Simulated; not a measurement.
# AlRu (Pm-3m): modes against uniaxial strain along [001], part 2 of 2

Wanted: the shifts of the zone-centre modes of AlRu (Pm-3m) with strain.

DFT LDA, scalar-relativistic, plane waves, PAW; PAW set soft_1.

So far, highest optical mode at the zone centre (no LO-TO term) (cm⁻¹): step 5 (modes at rest) 325; step 7 (strain 4 %) 323.

## 8. Relaxation of a member: uniaxial strain of -4 % along [001] (continued)

Step by step:

```csv
step,energy less that of the first step (eV),largest force component (eV/Å),pressure (GPa),volume (Å³)
1,0.0000,0.0000,5.38,25.24
2,-0.0008,0.0000,3.55,25.43
3,-0.0008,0.0000,3.69,25.41
4*,-0.0010,0.0000,3.70,25.41
```

Relaxation steps marked * repeat the geometry before them on a plane-wave basis chosen anew for their cell, so energy and pressure can jump there.

Forces are held to the 16 operations that the run works with; a distortion that breaks them can't arise in this run.

```csv
"conventional cell, symmetrised",before,after,change
a (Å),2.983,2.994,+0.3 %
b (Å),2.983,2.994,+0.3 %
c (Å),2.835,2.835,+0.0 %
volume (Å³/atom),12.62,12.71,+0.7 %
```

The relaxed structure:

```xyz
2
Lattice="2.9938 0.0000 0.0000 0.0000 2.9938 0.0000 0.0000 0.0000 2.8355" Properties=species:S:1:pos:R:3 pbc="T T T"
Al    0.0000    0.0000    0.0000
Ru    1.4969    1.4969    1.4177
```

Numbers from this step:

- pressure: 3.696 GPa
- volume per atom: 12.71 Å³

The forces vanish by symmetry.

## 9. Modes of this member: uniaxial strain of -4 % along [001]

The zone-centre modes follow for uniaxial strain of -4 % along [001].

input.yaml

```yaml
crystal:
  lattice:
    - [2.9937575664, 0.0, 0.0]
    - [0.0, 2.9937575664, 0.0]
    - [0.0, 0.0, 2.835492828]
  atoms:
    - { symbol: Al, position: [0.0, 0.0, 0.0] }
    - { symbol: Ru, position: [0.5, 0.5, 0.5] }
kpoints:
  mp_grid: { grid: [16, 16, 16] }
hamiltonian:
  xc: lda
  pseudopotentials: { kind: paw, paw: { folder: soft_1 }, xc_functional: pbe }
scf:
  occupations: { method: methfessel_paxton, width: 0.2 }
output:
  eigenvalues: true
phonons:
  method: dfpt
```

The run is started by

```
dft run input.yaml --threads 4 --pin off --max-ram 10240MiB --backend cpu --events-out ev --progress --plain --runs-dir out
```

Numbers of over 12 decimals in the logs are rounded to 6 here.

Output:

```text
[...]
Crystal: 2 atoms, lattice volume = 25.413 Å³
Basis set: ecut = 420 eV, 489 PW (Γ), exchange–correlation on 48×48×40 points (8 copies of the dense FFT grid, shifted against one another)
Bands: 14, of which v1, the nominal top of the filled ones, is band 10 counted from 1 (9 counted from 0)
Symmetry: 16 space group operations
k-points: 729 of 4096 (irreducible under 8 space group operations)
[...]
k-point 2: bands = [... 6 lower, 13.0523, 16.6279, 16.6279, 16.7682, 22.6575, 23.1408, 23.1408, 27.4784]
  k-point 728: bands = [... 6 lower, 11.9259, 18.3015, 18.7099, 19.5788, 20.8814, 20.8814, 21.2628, 25.2888]
[...]
ASR residual: 1.574e-4 → 0.000e0 eV/Å²; symmetrization residual: 1.204e-6 eV/Å²
  ASR residual per site (eV/Å²): 3.13e-5 1.57e-4
  Γ frequencies (cm⁻¹): 0.00 0.00 0.00 323.83 337.13 337.13
[...]
[key lines of the parts left out:]
SCF converged after 8 iterations
Free energy (F): -6272.463636 eV
Fermi energy:    16.789109 eV
```

Elapsed: 26 s, on 4 threads of Arm Neoverse V1, shared host; peak memory 0.94 GiB; 96 s of CPU time.

This step gave:

* sum-rule residual before enforcement: 1.57e-4 eV/Å²
* highest optical mode at the zone centre (no LO-TO term): 337.1 cm⁻¹
* lowest optical zone-centre mode: 323.8 cm⁻¹

Patterns of degenerate modes are one choice out of their space. The modes at Γ (shares of kinetic energy by element, %):

```csv
mode,frequency (cm⁻¹),symmetry,Al %,Ru %
1,0.0,acoustic,21,79
2,0.0,acoustic,21,79
3,0.0,acoustic,21,79
4,323.8,A2u,79,21
5,337.1,Eu,79,21
6,337.1,Eu,79,21
```

The lowest optical mode is real, 324 cm⁻¹, and the highest lies at 337.1 cm⁻¹.

For the highest optical mode at the zone centre (no LO-TO term), step 5 gave 325 cm⁻¹; this run, with strain -4 %, gives 337 cm⁻¹ (+4 %).

## 10. The series together

The members are set side by side, also those not shown above.

Stress is positive in compression; energies are extrapolated to zero smearing, and E0 is that at rest; the edges not held and the atoms are relaxed in each cell; all runs use 16×16×16 k points and Methfessel-Paxton smearing of 0.2 eV. State of the crystal along the series:

```csv
strain (%),stress along the axis (GPa),free strain along [100] (%),free strain along [010] (%),E - E0 (meV/atom)
-4,11.08,1.358,1.358,17.3
-3,8.012,1.009,1.009,9.477
-2,5.173,0.6654,0.6654,4.116
-1,2.514,0.3287,0.3287,1.005
0,0.00369,0,0,0
1,-2.38,-0.3182,-0.3182,0.9641
2,-4.614,-0.6339,-0.6339,3.759
3,-6.723,-0.9419,-0.9419,8.259
4,-8.713,-1.244,-1.244,14.33
```

Optical modes are counted from below at rest and tracked from member to member by their patterns, and modes that stay within 0.3 cm⁻¹ of each other stand once; labels, where given, are those at rest; the edges not held and the atoms are relaxed in each cell; all runs use 16×16×16 k points and Methfessel-Paxton smearing of 0.2 eV. Optical modes along the series:

```csv
strain (%),"optical mode 1 T1u, doublet (cm⁻¹)","optical mode 2 T1u, singlet (cm⁻¹)"
-4,337.1,323.8
-3,334.4,324.5
-2,331.6,325.1
-1,328.6,325.3
0,325.4,325.4
1,321.9,325
2,318.4,324.5
3,314.6,323.7
4,310.8,322.7
```

Value and slope at zero strain of a cubic (a lower polynomial where under five rows exist) through the rows within 2 % of rest. Slopes at rest:

```csv
mode,frequency (cm⁻¹),shift per percent of strain (cm⁻¹),shift per GPa of compressive stress (cm⁻¹)
"optical mode 1 T1u, doublet",325.3,-3.34,1.36
"optical mode 2 T1u, singlet",325.3,-0.17,0.07
```

## 11. Summary of results

| Quantity | Value |
| --- | --- |
| members | 9 |
| highest optical mode at the zone centre (no LO-TO term), at rest | 325.4 cm⁻¹ |
| Young’s modulus along [001] | 245 GPa |
| optical mode 1 T1u, doublet, shift per percent | -3.34 cm⁻¹ |
| optical mode 2 T1u, singlet, shift per percent | -0.17 cm⁻¹ |

In words: The stress changes by 2.45 GPa for each percent, a Young’s modulus of 245 GPa along [001]. For each percent the free edge responds with -0.32 %. The strain lowers the symmetry: the level at 325.4 cm⁻¹ splits, into 337.1 and 323.8 cm⁻¹ at -4 %. Within 2 % of rest optical mode 2 T1u, singlet bends away from a straight line, so a single slope holds only near rest. The fastest shift in the table of slopes is -3.3 cm⁻¹ for each percent (optical mode 1 T1u, doublet), or 1.4 cm⁻¹ for each GPa of compressive stress. For small strain, the measured shift of a line that Raman or infrared light can see, divided by its slope, estimates the stress, if the state of stress is of this kind. These are harmonic frequencies at zero temperature: anharmonic shifts, linewidths and thermal expansion are left out. With no gap, or one that is small against the smearing, the frequencies hang on the k mesh and the smearing, most of all near Kohn anomalies. The runs are without spin polarisation, although the cell has an odd electron count. The PAW files were made for PBE; the program adapts parts of them to the functional of the run, but their partial waves stay those of PBE, an approximation that was not tested in this session. Only the zone centre was solved, so an instability at another wavevector cannot show here.

[Logs are printed without paths, hosts, clocks, repeated set-up lines and the standing remarks that a program may print on its own settings, such as how far it seeks lower states.]

[Hosts, paths, dates, database ids (printed as entryN), source tags and the programs' standing remarks are cut or masked in the printed files.]
